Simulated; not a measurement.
# CrBrO: parallel and opposed starts

Aim: find out whether CrBrO carries moments, and which collinear order costs least.

Main program and level: unnamed code; PBEsol with U = 3.5 eV on Cr d; plane-wave spin-polarised DFT, collinear, default PAW files, self-consistent single point.

This is a report of a sequence of runs, with most program output left out.

## Step 1: Set-up

Symmetry: Pmmn, No. 59, orthorhombic system. Conventional cell: a = 3.232 Å, b = 3.863 Å, c = 8.360 Å, α = 90.00°, β = 90.00°, γ = 90.00°. Nearest to Cr lie 4 O at 1.98 to 2.01 Å and 2 Br at 2.44 Å. Nearest to Br lie 2 Cr at 2.44 Å. Nearest to O lie 4 Cr at 1.98 to 2.01 Å. Farther neighbours and most contacts between anions are not listed.

## Step 2: Start 1: ferro ++

The density is converged from the given moments; the state reached depends on that start.

All moments start parallel, the simplest order.

File input.yaml:

```yaml
crystal:
  lattice:
    - [3.232, 0.0, 0.0]
    - [0.0, 3.863, 0.0]
    - [0.0, 0.0, 8.36]
  atoms:
    - { symbol: Cr, position: [0.5, 0.5, 0.102], spin: 3.0 }
    - { symbol: Cr, position: [0.0, 0.0, 0.898], spin: 3.0 }
    - { symbol: Br, position: [0.0, 0.5, 0.32] }
    - { symbol: Br, position: [0.5, 0.0, 0.68] }
    - { symbol: O, position: [0.0, 0.5, 0.965] }
    - { symbol: O, position: [0.5, 0.0, 0.035] }
magnetization:
  spin_polarized: true
kpoints:
  mp_grid: { grid: [10, 8, 4] }
hamiltonian:
  xc: pbesol
  hubbard:
    sites: [{ species: Cr, l: d, u_eff: 3.5 }]
    projectors: ortho-atomic
scf:
  occupations: { method: fermi_dirac, width: 0.1 }
checkpoint:
  write: ground.run
  compress: false
  write_wavefunctions: false
  write_every: 100000
```

On the command line:

```
dft run input.yaml --threads 4 --pin off --max-ram 8192MiB --backend cpu --events-out ev --progress --plain --runs-dir out
```

Wall time 14 s (4 threads of Intel Xeon Platinum 8488C (Sapphire Rapids), shared host); peak memory 0.9 GiB.

Site moment by atom:

```csv
atom,site moment (μB)
Cr1,2.49
Cr2,2.49
Br3,-0.05
Br4,-0.05
O5,-0.06
O6,-0.06
```

The run ends ferromagnetic, with moments up to 2.49 μB.

## Step 3: Start 2: antiferro +−

Now an order with opposed moments, at the same cutoff and smearing.

The shells start from the occupation matrices of the lowest run so far, in the hope that the orders share one orbital state.

File input.yaml:

```yaml
crystal:
  lattice:
    - [3.232, 0.0, 0.0]
    - [0.0, 3.863, 0.0]
    - [0.0, 0.0, 8.36]
  atoms:
    - { symbol: Cr, position: [0.5, 0.5, 0.102], spin: 3.0 }
    - { symbol: Cr, position: [0.0, 0.0, 0.898], spin: -3.0 }
    - { symbol: Br, position: [0.0, 0.5, 0.32] }
    - { symbol: Br, position: [0.5, 0.0, 0.68] }
    - { symbol: O, position: [0.0, 0.5, 0.965] }
    - { symbol: O, position: [0.5, 0.0, 0.035] }
magnetization:
  spin_polarized: true
kpoints:
  mp_grid: { grid: [10, 8, 4] }
hamiltonian:
  xc: pbesol
  hubbard:
    occupation_matrices:
      a0_more:
        matrix:
          - [0.8856, 0.0, 0.0, -0.2311, 0.0]
          - [0.0, 0.4193, 0.0, 0.0, 0.0]
          - [0.0, 0.0, 0.9817, 0.0, 0.0]
          - [-0.2311, 0.0, 0.0, 0.4568, 0.0]
          - [0.0, 0.0, 0.0, 0.0, 0.9886]
      a0_less:
        matrix:
          - [0.1054, 0.0, 0.0, 0.0427, 0.0]
          - [0.0, 0.2552, 0.0, 0.0, 0.0]
          - [0.0, 0.0, 0.085, 0.0, 0.0]
          - [0.0427, 0.0, 0.0, 0.1935, 0.0]
          - [0.0, 0.0, 0.0, 0.0, 0.0757]
      a1_more:
        matrix:
          - [0.8856, 0.0, 0.0, -0.2311, 0.0]
          - [0.0, 0.4193, 0.0, 0.0, 0.0]
          - [0.0, 0.0, 0.9817, 0.0, 0.0]
          - [-0.2311, 0.0, 0.0, 0.4568, 0.0]
          - [0.0, 0.0, 0.0, 0.0, 0.9886]
      a1_less:
        matrix:
          - [0.1054, 0.0, 0.0, 0.0427, 0.0]
          - [0.0, 0.2552, 0.0, 0.0, 0.0]
          - [0.0, 0.0, 0.085, 0.0, 0.0]
          - [0.0427, 0.0, 0.0, 0.1935, 0.0]
          - [0.0, 0.0, 0.0, 0.0, 0.0757]
    sites:
      - { site: 0, l: d, u_eff: 3.5, starting_ns: [{ spin: up, occupation_matrix: a0_more }, { spin: down, occupation_matrix: a0_less }] }
      - { site: 1, l: d, u_eff: 3.5, starting_ns: [{ spin: up, occupation_matrix: a1_less }, { spin: down, occupation_matrix: a1_more }] }
    projectors: ortho-atomic
scf:
  occupations: { method: fermi_dirac, width: 0.1 }
  lower_state_search: "off"
checkpoint:
  write: ground.run
  compress: false
  write_wavefunctions: false
  write_every: 100000
```

It took 19 s on 4 threads; peak memory 0.88 GiB.

Site moment by atom:

```csv
atom,site moment (μB)
Cr1,2.47
Cr2,-2.47
Br3,-0.04
Br4,0.04
O5,0.00
O6,0.00
```

The run ends antiferromagnetic, with moments up to 2.47 μB, 7.20 meV an atom above the first run in free energy.

## Step 4: Run 3 (antiferro q=(1/2,0,0) +−+−)

Wavevectors q are in fractions of the reciprocal vectors of the first cell as typed.

To compare like with like, the orbital state of the lowest run so far is carried over.

The cell is doubled to 12 atoms to hold this order.

Changes to input.yaml since step 3:

```diff
@@ -2,3 +2,3 @@
   lattice:
-    - [3.232, 0.0, 0.0]
+    - [6.464, 0.0, 0.0]
     - [0.0, 3.863, 0.0]
@@ -6,8 +6,14 @@
   atoms:
-    - { symbol: Cr, position: [0.5, 0.5, 0.102], spin: 3.0 }
-    - { symbol: Cr, position: [0.0, 0.0, 0.898], spin: -3.0 }
+    - { symbol: Cr, position: [0.25, 0.5, 0.102], spin: 3.0 }
+    - { symbol: Cr, position: [0.75, 0.5, 0.102], spin: -3.0 }
+    - { symbol: Cr, position: [0.0, 0.0, 0.898], spin: 3.0 }
+    - { symbol: Cr, position: [0.5, 0.0, 0.898], spin: -3.0 }
     - { symbol: Br, position: [0.0, 0.5, 0.32] }
-    - { symbol: Br, position: [0.5, 0.0, 0.68] }
+    - { symbol: Br, position: [0.5, 0.5, 0.32] }
+    - { symbol: Br, position: [0.25, 0.0, 0.68] }
+    - { symbol: Br, position: [0.75, 0.0, 0.68] }
     - { symbol: O, position: [0.0, 0.5, 0.965] }
-    - { symbol: O, position: [0.5, 0.0, 0.035] }
+    - { symbol: O, position: [0.5, 0.5, 0.965] }
+    - { symbol: O, position: [0.25, 0.0, 0.035] }
+    - { symbol: O, position: [0.75, 0.0, 0.035] }
 magnetization:
@@ -15,3 +21,3 @@
 kpoints:
-  mp_grid: { grid: [10, 8, 4] }
+  mp_grid: { grid: [5, 8, 4] }
 hamiltonian:
@@ -50,3 +56,5 @@
       - { site: 0, l: d, u_eff: 3.5, starting_ns: [{ spin: up, occupation_matrix: a0_more }, { spin: down, occupation_matrix: a0_less }] }
-      - { site: 1, l: d, u_eff: 3.5, starting_ns: [{ spin: up, occupation_matrix: a1_less }, { spin: down, occupation_matrix: a1_more }] }
+      - { site: 1, l: d, u_eff: 3.5, starting_ns: [{ spin: up, occupation_matrix: a0_less }, { spin: down, occupation_matrix: a0_more }] }
+      - { site: 2, l: d, u_eff: 3.5, starting_ns: [{ spin: up, occupation_matrix: a1_more }, { spin: down, occupation_matrix: a1_less }] }
+      - { site: 3, l: d, u_eff: 3.5, starting_ns: [{ spin: up, occupation_matrix: a1_less }, { spin: down, occupation_matrix: a1_more }] }
     projectors: ortho-atomic
```

Run time: 22 s. Hardware: 4 threads; peak memory 1.7 GiB; 86 s of CPU time.

Site moment by atom:

```csv
atom,site moment (μB)
Cr1,2.47
Cr2,-2.47
Cr3,2.47
Cr4,-2.47
Br5,0.00
Br6,0.00
Br7,0.00
Br8,0.00
O9,-0.03
O10,0.03
O11,-0.03
O12,0.03
```

The run ends antiferromagnetic, with moments up to 2.47 μB, 5.33 meV an atom above the first run in free energy.

## Step 5: Order 4, typed as antiferro q=(0,1/2,0) +−+−

A self-consistent run from these starting moments shows which magnetic state they lead to.

The shells start from the occupation matrices of the lowest run so far, in the hope that the orders share one orbital state.

The cell is doubled to 12 atoms to hold this order.

This run holds the same structure in another cell (a 6.464 → 3.232 Å, b 3.863 → 7.726 Å).

input.yaml, the sections that differ from step 4:

```yaml
crystal:
  lattice:
    - [3.232, 0.0, 0.0]
    - [0.0, 7.726, 0.0]
    - [0.0, 0.0, 8.36]
  atoms:
    - { symbol: Cr, position: [0.5, 0.25, 0.102], spin: 3.0 }
    - { symbol: Cr, position: [0.5, 0.75, 0.102], spin: -3.0 }
    - { symbol: Cr, position: [0.0, 0.0, 0.898], spin: 3.0 }
    - { symbol: Cr, position: [0.0, 0.5, 0.898], spin: -3.0 }
    - { symbol: Br, position: [0.0, 0.25, 0.32] }
    - { symbol: Br, position: [0.0, 0.75, 0.32] }
    - { symbol: Br, position: [0.5, 0.0, 0.68] }
    - { symbol: Br, position: [0.5, 0.5, 0.68] }
    - { symbol: O, position: [0.0, 0.25, 0.965] }
    - { symbol: O, position: [0.0, 0.75, 0.965] }
    - { symbol: O, position: [0.5, 0.0, 0.035] }
    - { symbol: O, position: [0.5, 0.5, 0.035] }
kpoints:
  mp_grid: { grid: [10, 4, 4] }
# magnetization, hamiltonian, scf, checkpoint: as in step 4
```

Wall time 16 s (4 threads); peak memory 1.7 GiB; 63 s of CPU time.

The run ends antiferromagnetic, with moments up to 2.45 μB, 13.5 meV an atom above the first run in free energy.

## Step 6: Start 5: antiferro q=(1/2,1/2,0) +−+−

The shells start from the occupation matrices of the lowest run so far, in the hope that the orders share one orbital state.

The cell is doubled to 12 atoms to hold this order.

This run holds the same structure in another cell (a 3.232 → 6.464 Å, b 7.726 → 5.037 Å, γ 90.0 → 50.1°).

input.yaml, the sections that differ from step 5:

```yaml
crystal:
  lattice:
    - [6.464, 0.0, 0.0]
    - [3.232, 3.863, 0.0]
    - [0.0, 0.0, 8.36]
  atoms:
    - { symbol: Cr, position: [0.0, 0.5, 0.102], spin: 3.0 }
    - { symbol: Cr, position: [0.5, 0.5, 0.102], spin: -3.0 }
    - { symbol: Cr, position: [0.0, 0.0, 0.898], spin: 3.0 }
    - { symbol: Cr, position: [0.5, 0.0, 0.898], spin: -3.0 }
    - { symbol: Br, position: [0.75, 0.5, 0.32] }
    - { symbol: Br, position: [0.25, 0.5, 0.32] }
    - { symbol: Br, position: [0.25, 0.0, 0.68] }
    - { symbol: Br, position: [0.75, 0.0, 0.68] }
    - { symbol: O, position: [0.75, 0.5, 0.965] }
    - { symbol: O, position: [0.25, 0.5, 0.965] }
    - { symbol: O, position: [0.25, 0.0, 0.035] }
    - { symbol: O, position: [0.75, 0.0, 0.035] }
kpoints:
  mp_grid: { grid: [6, 8, 4] }
# magnetization, hamiltonian, scf, checkpoint: as in step 5
```

Run time: 38 s. Hardware: 4 threads; peak memory 2.2 GiB.

The run ends antiferromagnetic, with moments up to 2.44 μB, 15.1 meV an atom above the first run in free energy.

## Step 7: Ranking

Lowest of the starts tried; no proof of the ground state. Ranking, by row:

```csv
typed order,final state,order kept,energy over the lowest (meV an atom),energy (meV a magnetic atom),largest moment (μB),net moment (μB a cell),atoms
ferro ++,ferromagnetic,yes,0,0,2.495,6,6
"antiferro q=(1/2,0,0) +-+-",antiferromagnetic,yes,5.332,15.99,2.474,0,12
antiferro +-,antiferromagnetic,yes,7.205,21.61,2.466,0,6
"antiferro q=(0,1/2,0) +-+-",antiferromagnetic,yes,13.46,40.38,2.451,0,12
"antiferro q=(1/2,1/2,0) +-+-",antiferromagnetic,yes,15.07,45.23,2.443,0,12
```

## Step 8: Check by the couplings

Couplings from a run on the lowest state (constrained moments), the nearest shells, then any above a tenth of the largest J:

```csv
pair,distance (Å),mean J (meV),range within the shell (meV)
Cr–Cr,3.04,3.28,0
Cr–Cr,3.23,1.57,0
Cr–Cr,3.86,7.81,0
Cr–Cr,5.04,-0.00773,0
Cr–Cr,5.49,-0.00346,0
Cr–Cr,6.25,-0.0718,0
Cr–Cr,6.46,-0.478,0
Cr–Cr,7.12,0.0436,0
```

With E = −Σ J e·e over ordered pairs, summed pair by pair out to 11.84 Å, the orders cost (meV a magnetic atom):

```csv
typed order,self-consistent,from the couplings
ferro ++,0.0,0.0
"antiferro q=(1/2,0,0) +-+-",16.0,19.4
antiferro +-,21.6,26.1
"antiferro q=(0,1/2,0) +-+-",40.4,44.2
"antiferro q=(1/2,1/2,0) +-+-",45.2,50.8
```

## Step 9: What came out

- lowest state found: ferromagnetic (typed ferro ++)
- largest site moment in that state: 2.49 μB
- net moment a cell in that state: 6 μB
- next state: antiferromagnetic, 16.0 meV a magnetic atom higher

Of the runs that finished, the ferromagnetic state from the start «ferro ++» lies lowest, with moments up to 2.49 μB, 16 meV a magnetic atom below the next, an antiferromagnetic state. The moments on Cr change by no more than 3 % between the orders, so they keep their size. The couplings rank the orders as the self-consistent runs do; the largest miss is 5.56 meV, on an order at 45.2 meV.

To bear in mind: The k meshes of the cells are not all equivalent, which blurs small differences. Only 5 distinct end states were reached, which is no proof of the ground state: further patterns and wavevectors are not in the ranking. The cell is a database entry; whether it is the phase that this substance takes at low temperature was not checked, so the results belong to this structure alone.

[Logs and program files are shortened in this print: banners, set-up blocks, solver, clock and traceback lines can be left out without a mark of their own.]

[Logs are printed without paths, hosts, clocks, repeated set-up lines and the standing remarks that a program may print on its own settings, such as how far it seeks lower states.]

[Hosts, paths, dates, database ids (printed as entryN), source tags and the programs' standing remarks are cut or masked in the printed files.]

[Where a cell is said to come from a database of computed structures, the database is the Materials Project.]
